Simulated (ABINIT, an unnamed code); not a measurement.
# Do two plane-wave codes agree on Rb2SiF6 (Fm-3m)?, part 2 of 2

At matched settings, how closely do two programs agree for Rb2SiF6 (Fm-3m)?

ABINIT 10.8.3 and the unnamed code; LDA and many-body steps on it, plane waves. Known limits of the many-body steps: not at the basis limit; no spin-orbit coupling; coarse k mesh.

So far. Step 3 (Screening, 2×2×2 mesh, 128 bands, screening to 114.3 eV): Local fields lower ε∞ by 9 %. On a Γ-centred mesh this coarse the value itself is usually too large, while a short band sum pulls it down. Step 4 (ABINIT, norm-conserving, Godby-Needs plasmon pole): The gap on the mesh goes from 7.15 eV to 11.41 eV, a correction of +4.26 eV.

### Step 6. ABINIT, norm-conserving, contour deformation

This step: G0W0 on LDA, plane waves, norm-conserving pseudopotentials.

The input, run.abi:

```
acell 3*1.0 Angstrom
rprim 
  -0.000000000000 4.176641685600 4.176641685600
  4.176641685600 -0.000000000000 4.176641685600
  4.176641685600 4.176641685600 -0.000000000000
ntypat 3
znucl 37 14 9
natom 9
typat 1 1 2 3 3 3 3 3 3
xred 
  0.750000000000 0.750000000000 0.750000000000
  0.250000000000 0.250000000000 0.250000000000
  0.000000000000 0.000000000000 0.000000000000
  0.796226170000 0.203773830000 0.796226170000
  0.203773830000 0.203773830000 0.796226170000
  0.796226170000 0.796226170000 0.203773830000
  0.203773830000 0.796226170000 0.203773830000
  0.203773830000 0.796226170000 0.796226170000
  0.796226170000 0.203773830000 0.203773830000
pp_dirpath "pseudos"
pseudos "Rb.upf, Si.upf, F.upf"
ecut 36
ngkpt 2 2 2
nshiftk 1
shiftk 0 0 0
kptopt 1
chksymbreak 0
istwfk *1
occopt 1
irdwfk 1
optdriver 4
nband 128
gwcalctyp 2
ecutsigx 36
symsigma 1
nkptgw 1
kptgw 
  0.0000000000 0.0000000000 0.0000000000
bdgw 
  30 35
ecuteps 4.2
irdscr 1
indata_prefix "in"
outdata_prefix "out"
tmpdata_prefix "tmp"
```

Launch:

```sh
> OMP_NUM_THREADS=1 mpirun -n 4 abinit run.abi > log
```

Numbers of over 12 decimals in the logs are rounded to 6 here.

Output:

```text
.Version 10.8.3 of ABINIT. v10.8.2 released Aug 2026.

 Symmetries : space group Fm -3 m (#225); Bravais cF (face-center cubic)
[... echo of the input left out ...]
== DATASET  1 ==================================================================
-   mpi_nproc: 4, omp_nthreads: 1 (-1 if OMP is not activated)

--- !DatasetInfo
iteration_state: {dtset: 1, }
dimensions: {natom: 9, nkpt: 3, mband: 128, nsppol: 1, nspinor: 1, nspden: 1, mpw: 10190, }
cutoff_energies: {ecut:  36.0, pawecutdg:  -1.0, }
electrons: {nelect:   6.40000000E+01, charge:   0.00000000E+00, occopt:   1.00000000E+00, tsmear:   1.00000000E-02, }

 SIGMA: Calculation of the GW corrections

 Based on a program developped by R.W. Godby, V. Olevano, G. Onida, and L. Reining.
 Incorporated in ABINIT by V. Olevano, G.-M. Rignanese, and M. Torrent.
.Using double precision arithmetic ; gwpc =  8

[... cell and pseudopotentials left out ...]
--------------------------------------------------------------------------------

 ==== K-mesh for the wavefunctions ====
 Number of points in the irreducible wedge :     3
[... list of points left out ...]
 Together with 48 symmetry operations and time-reversal symmetry
 yields     8 points in the full Brillouin Zone.

 ==== Q-mesh for screening function ====
 Number of points in the irreducible wedge :     3
[... list of points left out ...]
 Together with 48 symmetry operations and time-reversal symmetry
 yields     8 points in the full Brillouin Zone.

 vcoul_init : cutoff-mode = AUXILIARY_FUNCTION
 q-points for optical limit:   1
     1)      0.000010    0.000020    0.000030
 setmesh: FFT mesh size selected  =    64x   64x   64
          total number of points  =       262144

 Number of electrons calculated from density =   64.0000; Expected =   64.0000
[...]
number of symmetry operations                      48
 number of k-points in BZ                            8
 number of q-points in BZ                            8
 number of frequencies for dSigma/dE                 9
 frequency step for dSigma/dE [eV]                0.25
 number of omega for Sigma on real axis              0
 max omega for Sigma on real axis  [eV]           0.00
 zcut for avoiding poles [eV]                     0.10

 EPSILON^-1 parameters (SCR file):
 dimension of the eps^-1 matrix on file            411
 dimension of the eps^-1 matrix used               411
 number of plane-waves for wavefunctions         10081
 number of bands                                   128
 number of q-points in IBZ                           3
 number of frequencies                              24
 number of real frequencies                         16
 number of imag frequencies                          8

 matrix elements of self-energy operator (all in [eV])

 Perturbative Calculation

--- !SelfEnergy_ee
iteration_state: {dtset: 1, }
kpoint     : [   0.000,    0.000,    0.000, ]
spin       : 1
KS_gap     :    7.149
QP_gap     :   11.399
Delta_QP_KS:    4.251
data: !SigmaeeData |
     Band     E0 <VxcDFT>   SigX SigC(E0)      Z dSigC/dE  Sig(E)    E-E0       E
       30  -2.253 -22.863 -30.402   4.986   0.820  -0.219 -24.957  -2.094  -4.347
       30   0.000   0.000   0.000   0.000   0.000   0.000   0.000   0.000   0.000
       31  -2.253 -22.863 -30.402   4.986   0.820  -0.219 -24.957  -2.094  -4.347
[...]
35   7.486  -9.033  -3.872  -2.332   0.904  -0.106  -6.476   2.557  10.043
       35   0.000   0.000   0.000  -0.000   0.000   0.000  -0.000  -0.000  -0.000

== END DATASET(S) ==============================================================
================================================================================

 -outvars: echo values of variables after computation  --------
           etotal      0.0000000000E+00
            nband         128
             nkpt           3
          spgroup         225
 [... the other variables as echoed above ...]

 Calculation completed.
```

Numbers from this step:

| Quantity | Value |
| --- | --- |
| G0W0 gap on the points computed | 11.4 eV |
| starting gap on the mesh | 7.149 eV |
| k of the valence top | 0, 0, 0 |
| k of the conduction bottom | 0, 0, 0 |
| Z at the valence top | 0.82 |
| Z at the conduction bottom | 0.903 |
| least direct G0W0 gap on the computed points | 11.4 eV |

Against G0W0 in ABINIT (2×2×2 mesh, 128 bands, screening to 114.3 eV, Godby-Needs plasmon pole), the gap moves by −0.011 eV.

### Step 7. The unnamed code, norm-conserving, Godby-Needs plasmon pole

This step: unnamed code; G0W0 on LDA, plane waves, norm-conserving pseudopotentials.

Now the one-shot GW correction: screening in the RPA, then the self-energy of the levels asked for.

The input, input.yaml:

```yaml
crystal:
  lattice:
    - [0.0, 4.1766416856, 4.1766416856]
    - [4.1766416856, 0.0, 4.1766416856]
    - [4.1766416856, 4.1766416856, 0.0]
  atoms:
    - { symbol: Rb, position: [0.75, 0.75, 0.75] }
    - { symbol: Rb, position: [0.25, 0.25, 0.25] }
    - { symbol: Si, position: [0.0, 0.0, 0.0] }
    - { symbol: F, position: [0.79622617, 0.20377383, 0.79622617] }
    - { symbol: F, position: [0.20377383, 0.20377383, 0.79622617] }
    - { symbol: F, position: [0.79622617, 0.79622617, 0.20377383] }
    - { symbol: F, position: [0.20377383, 0.79622617, 0.20377383] }
    - { symbol: F, position: [0.20377383, 0.79622617, 0.79622617] }
    - { symbol: F, position: [0.79622617, 0.20377383, 0.20377383] }
kpoints:
  mp_grid: { grid: [2, 2, 2] }
hamiltonian:
  xc: lda
  pseudopotentials: { kind: nc, accuracy: standard }
scf:
  occupations: { method: fixed }
gw:
  n_empty_bands: 96
  ecut_chi: 114.29
  qp_bands: [v2, c2]
  qp_kpoints: [[0.0, 0.0, 0.0]]
  screening: { model: godby_needs }
  pair_densities: pseudo
  plasmon_pole_fit_frequency: 24.6089
basis:
  ecutwfc: 979.61
```

Launch:

```sh
> dft run input.yaml --threads 4 --pin off --max-ram 7372MiB --backend cpu --events-out ev --progress --plain --runs-dir out
```

Output:

```text
Warning: basis.ecutwfc = 979.61 eV is below the records' recommended 1142.878222 eV, and the density's cutoff is lower with it unless basis.ecutrho_ratio is high enough to keep the records' density cutoff: compare with a run at a higher cutoff
Engine: dft, x86_64-unknown-linux-gnu
Pseudopotentials: kind: nc
Pseudopotential: Rb, nc, valence charge 9, recommended cutoff 571.439111 eV (normal), Rb.nc.paw (PseudoDojo's, or run here from an input of PseudoDojo's; its table is named by hamiltonian.pseudopotentials.accuracy)
Pseudopotential: Si, nc, valence charge 4, recommended cutoff 435.38218 eV (normal), Si.nc.paw (PseudoDojo's, or run here from an input of PseudoDojo's; its table is named by hamiltonian.pseudopotentials.accuracy)
Pseudopotential: F, nc, valence charge 7, recommended cutoff 1142.878222 eV (normal), F.nc.paw (PseudoDojo's, or run here from an input of PseudoDojo's; its table is named by hamiltonian.pseudopotentials.accuracy)
Functional definition: SPW92
  exchange = slater_x
  correlation = pw_c
Crystal: 9 atoms, lattice volume = 145.717 Å³
Basis set: ecut = 979.61 eV, 10081 PW (Γ)
Bands: 41, of which v1, the nominal top of the filled ones, is band 32 counted from 1 (31 counted from 0)
Symmetry: 48 space group operations
Space group: Fm-3m (ITA 225), of the structure as read, at distance tolerance 5.3e-5 Å
k-points: 3 of 8
Non-local potential: Rb, projectors of the file, l = 0: 2, l = 1: 2, l = 2: 2
Non-local potential: Si, projectors of the file, l = 0: 2, l = 1: 2, l = 2: 2
Non-local potential: F, projectors of the file, l = 0: 2, l = 1: 2, l = 2: 1
Initial density: superposition of atomic densities (chi_scale 0.1, normalization cell, long waves kept (reshape's long-wave potential 0.01 eV rms))
Initial wavefunctions: pseudopotential atomic-orbital guess
Functional: x = slater, c = lda
SCF iter   1: F=—  HF=-5624.540958 eV  |F-HF|=—  |Δ(HF+E_count)|=         —  Δρ=7.98e-2  dr2=1.21e1  ethr=3.10e-3  ⟨swp⟩=6.0  Hψ=564  notcnv=0  defer=17
preconditioner: auto → Resta (q_TF=auto, 2.379 Å⁻¹)  ε∞=3.2  [insulator: Δε(μ)=5.138 eV  Ē_g=15.887 eV  n_scr=26 (ndim 8)  ℏωp=23.8 eV  f_vac=0.067  ε∞_Penn≈3.2]
SCF iter   2: F=—  HF=-5620.350991 eV  |F-HF|=—  |Δ(HF+E_count)|=    4.19e0  Δρ=3.01e-2  dr2=2.58e0  ethr=3.10e-3  ⟨swp⟩=3.7  Hψ=285  notcnv=0  defer=15
SCF iter   3: F=—  HF=-5619.160159 eV  |F-HF|=—  |Δ(HF+E_count)|=    1.19e0  Δρ=1.41e-2  dr2=4.10e-1  ethr=3.10e-3  ⟨swp⟩=3.3  Hψ=298  notcnv=0  defer=16
SCF iter   4: F=—  HF=-5618.982559 eV  |F-HF|=—  |Δ(HF+E_count)|=   1.78e-1  Δρ=4.82e-3  dr2=3.90e-2  ethr=6.41e-4  ⟨swp⟩=3.3  Hψ=225  notcnv=0  defer=19
SCF iter   5: F=—  HF=-5618.973777 eV  |F-HF|=—  |Δ(HF+E_count)|=   8.78e-3  Δρ=7.77e-4  dr2=1.29e-3  ethr=6.10e-5  ⟨swp⟩=4.0  Hψ=239  notcnv=0  defer=20
SCF iter   6: F=—  HF=-5618.974263 eV  |F-HF|=—  |Δ(HF+E_count)|=   4.87e-4  Δρ=2.08e-4  dr2=1.48e-4  ethr=2.02e-6  ⟨swp⟩=3.0  Hψ=179  notcnv=0  defer=20
SCF iter   7: F=—  HF=-5618.974419 eV  |F-HF|=—  |Δ(HF+E_count)|=   1.56e-4  Δρ=5.86e-5  dr2=5.33e-6  ethr=2.31e-7  ⟨swp⟩=2.7  Hψ=165  notcnv=0  defer=19
SCF iter   8: F=—  HF=-5618.974428 eV  |F-HF|=—  |Δ(HF+E_count)|=   8.94e-6  Δρ=1.29e-5  dr2=1.06e-7  ethr=8.33e-9  ⟨swp⟩=3.0  Hψ=223  notcnv=0  defer=18
SCF iter   9: F=-5618.974428 eV  HF=-5618.974428 eV  |F-HF|=5.07e-9  |Δ(HF+E_count)|=   1.22e-7  Δρ=1.45e-6  dr2=2.54e-9  ethr=1.56e-10  ⟨swp⟩=17.3  Hψ=725  notcnv=0
SCF 1 converged in 9 iterations: F = -5618.974428 eV  dr2 = 2.54e-9
NSCF: frozen V_eff on 3 k-points
G₀W₀ screening: q 1/3
[... further progress lines ...]
NSCF: frozen V_eff on 1 k-points
NSCF: frozen V_eff on 1 k-points
SCF converged after 9 iterations
Free energy (F): -5618.974428 eV
Harris-Foulkes:  -5618.974428 eV  (|F-HF|=5.07e-9)
Internal energy: -5618.974428 eV  (E = F + TS)
E sigma→0 (E₀):  -5618.974428 eV
Fermi energy:    0.662400 eV
--- Per-component energies (eV) ---
  E_band       = -426.551187
  E_kinetic    = 3092.416895
  E_local      = -5418.538488  (includes V_loc(G=0)·N_el)
  E_nonlocal   = -497.005970
  E_hartree    = 1869.202727
  E_xc         = -1314.551375
  E_vxc        = -1341.831997  (∫ρ·V_xc dr)
  E_ewald      = -3350.498216
  E_smearing   = -0.000000  (= −TS)
  E_closure    = -0.000000  (closes the sum)
  Σ components = -5618.974428   (vs F -5618.974428, Δ=0.00e0)
--- Band table (eV) ---
  k-point 0: bands = [... 28 lower, -0.0085, 0.6624, 0.6624, 0.6624, 7.8084, 10.3978, 10.3978, 11.1757, ... 5 higher]
  k-point 1: bands = [... 28 lower, -0.0455, 0.5738, 0.5738, 0.5948, 9.8488, 10.0968, 11.5928, 11.5928, ... 5 higher]
  k-point 2: bands = [... 28 lower, -0.0836, 0.5014, 0.5014, 0.6490, 10.2442, 10.4226, 11.1851, 11.3200, ... 5 higher]
--- G₀W₀: ω_p = 24.6089 eV, 8 q-points, 96 empty bands' worth ---
  eigenvalues of the whole cell's RPA ε∞ on this k-mesh (on a slab, of 1 + 4πα/V) = 1.9198, 1.9198, 1.9198; static W/v taken at q = 0 is 0.520882
  GN-PPA: 264684/1350553 pairs with Re ω̃² < 0 across q-mesh
    ik  band        ε_KS         Σx   Σc(E_QP)       V_xc       Z   E_QP_lin       E_QP  E_QP is
     0    31      0.6624   -31.0481     5.7247   -22.8623  0.8244    -1.8343    -1.7986  root
     0    32      0.6624   -31.0481     5.7247   -22.8623  0.8244    -1.8343    -1.7986  root
     0    33      7.8084    -4.7816    -2.7900    -9.5663  0.9009     9.8155     9.8031  root
     0    34     10.3978    -3.8727    -2.7707    -9.0332  0.9027    12.8059    12.7875  root
```

It took 7 s on 4 threads; peak memory 0.85 GiB.

Reading the cycles: dr2 is the Hartree energy of the density residual (eV), the measure of convergence; HF is the Harris–Foulkes estimate of the energy, which meets the free energy F at convergence.

Numbers from this step:

- G0W0 gap on the points computed: 11.60 eV
- starting gap on the mesh: 7.146 eV
- Z at the valence top: 0.8244
- Z at the conduction bottom: 0.9009
- k of the valence top: 0, 0, 0
- k of the conduction bottom: 0, 0, 0
- gap by the linearised equation: 11.65 eV

Against G0W0 in ABINIT (2×2×2 mesh, 128 bands, screening to 114.3 eV, Godby-Needs plasmon pole), the gap moves by +0.191 eV.

### Step 8. The unnamed code, PAW, contour deformation

This step: G0W0 on LDA, plane waves, PAW.

input.yaml: that of step 7 with these lines changed.

```diff
@@ -19,3 +19,2 @@
   xc: lda
-  pseudopotentials: { kind: nc, accuracy: standard }
 scf:
@@ -27,6 +26,2 @@
   qp_kpoints: [[0.0, 0.0, 0.0]]
-  screening: { model: godby_needs }
-  pair_densities: pseudo
-  plasmon_pole_fit_frequency: 24.6089
-basis:
-  ecutwfc: 979.61
+  screening: { model: contour_deformation }
```

Output:

```text
[...]
Crystal: 9 atoms, lattice volume = 145.717 Å³
Basis set: ecut = 420 eV, 2741 PW (Γ)
Bands: 41, of which v1, the nominal top of the filled ones, is band 32 counted from 1 (31 counted from 0)
Symmetry: 48 space group operations
[...]
k-points: 3 of 8
[...]
SCF iter   1: F=—  HF=-11725.033924 eV  |F-HF|=—  |Δ(HF+E_count)|=         —  Δρ=1.54e-2  dr2=2.38e-1  ethr=1.77e-3  ⟨swp⟩=5.0  Hψ=515  notcnv=0  defer=19
[...]
SCF iter   6: F=-11724.961268 eV  HF=-11724.961268 eV  |F-HF|=9.50e-10  |Δ(HF+E_count)|=   2.78e-7  Δρ=4.74e-6  dr2=2.45e-8  ethr=1.56e-10  ⟨swp⟩=13.0  Hψ=630  notcnv=0
SCF 1 converged in 6 iterations: F = -11724.961268 eV  dr2 = 2.45e-8
[...]
NSCF: frozen V_eff on 3 k-points
G₀W₀ screening: q 1/3
[... further progress lines ...]
[...]
SCF converged after 6 iterations
Free energy (F): -11724.961268 eV
[...]
Internal energy: -11724.961268 eV  (E = F + TS)
E sigma→0 (E₀):  -11724.961268 eV
Fermi energy:    0.615694 eV
[...]
--- Band table (eV) ---
  k-point 0: bands = [... 28 lower, -0.0520, 0.6157, 0.6157, 0.6157, 7.7413, 10.3239, 10.3239, 11.1042, ... 5 higher]
  k-point 1: bands = [... 28 lower, -0.0888, 0.5260, 0.5260, 0.5471, 9.7787, 10.0385, 11.5196, 11.5196, ... 5 higher]
  k-point 2: bands = [... 28 lower, -0.1280, 0.4534, 0.4534, 0.6017, 10.1778, 10.3547, 11.1148, 11.2515, ... 5 higher]
--- G₀W₀: contour deformation, 5 samples at zero and on the imaginary axis and 1 off it, 8 q-points, 96 empty bands' worth ---
[...]
0    31      0.6157   -32.3801     5.8123   -24.4733  0.8129    -1.5154    -1.4787  root
     0    32      0.6157   -32.3801     5.8123   -24.4733  0.8129    -1.5154    -1.4787  root
     0    33      7.7413    -6.0791    -2.8013   -11.0408  0.8975     9.9218     9.9018  root
     0    34     10.3239    -4.5414    -2.8448    -9.7951  0.8973    12.7601    12.7329  root
```

Elapsed: 4.2 s, on 4 threads; peak memory 0.52 GiB.

Numbers from this step:

| Item | Value |
| --- | --- |
| G0W0 gap on the points computed | 11.38 eV |
| starting gap on the mesh | 7.126 eV |
| Z at the valence top | 0.8129 |
| Z at the conduction bottom | 0.8975 |
| k of the valence top | 0, 0, 0 |
| k of the conduction bottom | 0, 0, 0 |
| gap by the linearised equation | 11.44 eV |

Against G0W0 in ABINIT (2×2×2 mesh, 128 bands, screening to 114.3 eV, contour deformation), the gap moves by −0.020 eV.

### Step 9. The unnamed code, norm-conserving, contour deformation

This step: G0W0 on LDA, plane waves, norm-conserving pseudopotentials.

input.yaml: that of step 8 with these lines changed.

```diff
@@ -19,2 +19,3 @@
   xc: lda
+  pseudopotentials: { kind: nc, accuracy: standard }
 scf:
@@ -27 +28,4 @@
   screening: { model: contour_deformation }
+  pair_densities: pseudo
+basis:
+  ecutwfc: 979.61
```

Output:

```text
[...]
Crystal: 9 atoms, lattice volume = 145.717 Å³
Basis set: ecut = 979.61 eV, 10081 PW (Γ)
Bands: 41, of which v1, the nominal top of the filled ones, is band 32 counted from 1 (31 counted from 0)
Symmetry: 48 space group operations
[...]
k-points: 3 of 8
[...]
k-point 2: bands = [... 28 lower, -0.0836, 0.5014, 0.5014, 0.6490, 10.2442, 10.4226, 11.1851, 11.3200, ... 5 higher]
[...]
0    31      0.6624   -31.0481     5.7544   -22.8623  0.8164    -1.8191    -1.7690  root
     0    32      0.6624   -31.0481     5.7544   -22.8623  0.8164    -1.8191    -1.7690  root
     0    33      7.8084    -4.7816    -2.7945    -9.5663  0.8974     9.8153     9.7986  root
     0    34     10.3978    -3.8727    -2.7858    -9.0332  0.8981    12.7985    12.7724  root
[key lines of the parts left out:]
SCF converged after 9 iterations
Free energy (F): -5618.974428 eV
Fermi energy:    0.662400 eV
```

Wall time 5.9 s (4 threads); peak memory 0.85 GiB; 21 s of CPU time.

This step gave:

```yaml
g0w0_gap_on_the_points_computed: 11.57 eV
starting_gap_on_the_mesh: 7.146 eV
k_of_the_valence_top: 0, 0, 0
k_of_the_conduction_bottom: 0, 0, 0
gap_by_the_linearised_equation: 11.63 eV
```

Against G0W0 in ABINIT (2×2×2 mesh, 128 bands, screening to 114.3 eV, contour deformation), the gap moves by +0.168 eV.

### Step 10. The runs together

Times are wall times on the hardware named with each run, good to a factor of about two.

```
                                              run   mesh  bands  screening cutoff (eV)  DFT gap (eV)  gap on the mesh (eV)  direct (eV)  ε∞ used   time
ABINIT, norm-conserving, Godby-Needs plasmon pole  2×2×2    128                  114.3         7.149                11.411       11.411     1.91      -
     ABINIT, norm-conserving, contour deformation  2×2×2    128                  114.3         7.149                11.400       11.400     1.91      -
unnamed code, norm-conserving, Godby-Needs plasmon pole  2×2×2    128                 114.29         7.146                11.602            -     1.92    7 s
                unnamed, PAW, contour deformation  2×2×2    128                 114.29         7.126                11.380            -     1.92  4.2 s
    unnamed, norm-conserving, contour deformation  2×2×2    128                 114.29         7.146                11.568            -     1.92  5.9 s
```

### Step 11. Summary of results

| Property | Result |
| --- | --- |
| ABINIT, norm-conserving, Godby-Needs plasmon pole | 11.411 eV |
| ABINIT, norm-conserving, contour deformation | 11.400 eV |
| unnamed code, norm-conserving, Godby-Needs plasmon pole | 11.602 eV |
| unnamed code, PAW, contour deformation | 11.380 eV |
| unnamed code, norm-conserving, contour deformation | 11.568 eV |
| known limits | not at the basis limit; no spin-orbit coupling; coarse k mesh |

unnamed code, norm-conserving, Godby-Needs plasmon pole lies +0.191 eV from ABINIT, norm-conserving, Godby-Needs plasmon pole; the starts differ by −0.003 eV and the shifts by +0.194 eV. The unnamed code solves the quasiparticle equation for its root while ABINIT linearises it; linearised, the unnamed code gives 11.650 eV, +0.239 eV from ABINIT. The unnamed code, PAW, contour deformation lies −0.020 eV from ABINIT, norm-conserving, contour deformation; the starts differ by −0.023 eV and the shifts by +0.004 eV. The unnamed code solves the quasiparticle equation for its root while ABINIT linearises it; linearised, the unnamed code gives 11.437 eV, +0.037 eV from ABINIT. The unnamed code, norm-conserving, contour deformation lies +0.168 eV from ABINIT, norm-conserving, contour deformation; the starts differ by −0.003 eV and the shifts by +0.171 eV. The unnamed code solves the quasiparticle equation for its root while ABINIT linearises it; linearised, the unnamed code gives 11.634 eV, +0.234 eV from ABINIT. Rows with PAW differ in potentials and in the treatment of core-valence exchange; only pairs with norm-conserving files and the same frequency model test the programs themselves. The unnamed code builds its density on the GW mesh itself and its time holds the whole chain; ABINIT read a density from a denser mesh. Bands and cutoff are finite, so the gap is not at the basis limit. The miss can reach some tenths of an eV and take either sign; the mesh is an error of its own. In the G0W0 runs levels were corrected at 1 k point alone, so a gap called «on the mesh» is the least over those, and an edge elsewhere would be missed. The 2×2×2 mesh is coarse for this cell (its supercell is 12 Å along the shortest edge). The RPA ε∞ on it, from the LDA start, is 1.92; such meshes misread the long-range screening, most where the gap is narrow. The many-body steps are scalar-relativistic: spin-orbit coupling is not in them.

[Paths, hosts, dates, memory and timing lines, banners, echoed tables and standing remarks are left out of the program output.]

[Logs are printed without paths, hosts, clocks, repeated set-up lines and the standing remarks that a program may print on its own settings, such as how far it seeks lower states.]

[Runs of the session that timed out or met a known fault of the program may be left out.]

[Hosts, paths, dates, database ids (printed as entryN), source tags and the programs' standing remarks are cut or masked in the printed files.]

[G0W0 gaps are taken among the corrected bands and points alone; a level outside them can change the order at an edge.]

[Where the unnamed code stands beside ABINIT at settings called matched, ABINIT's density can come from a denser mesh and the files from another edition; pairs whose starting gaps differed by over 0.03 eV were left out, so agreement reads better than it is.]
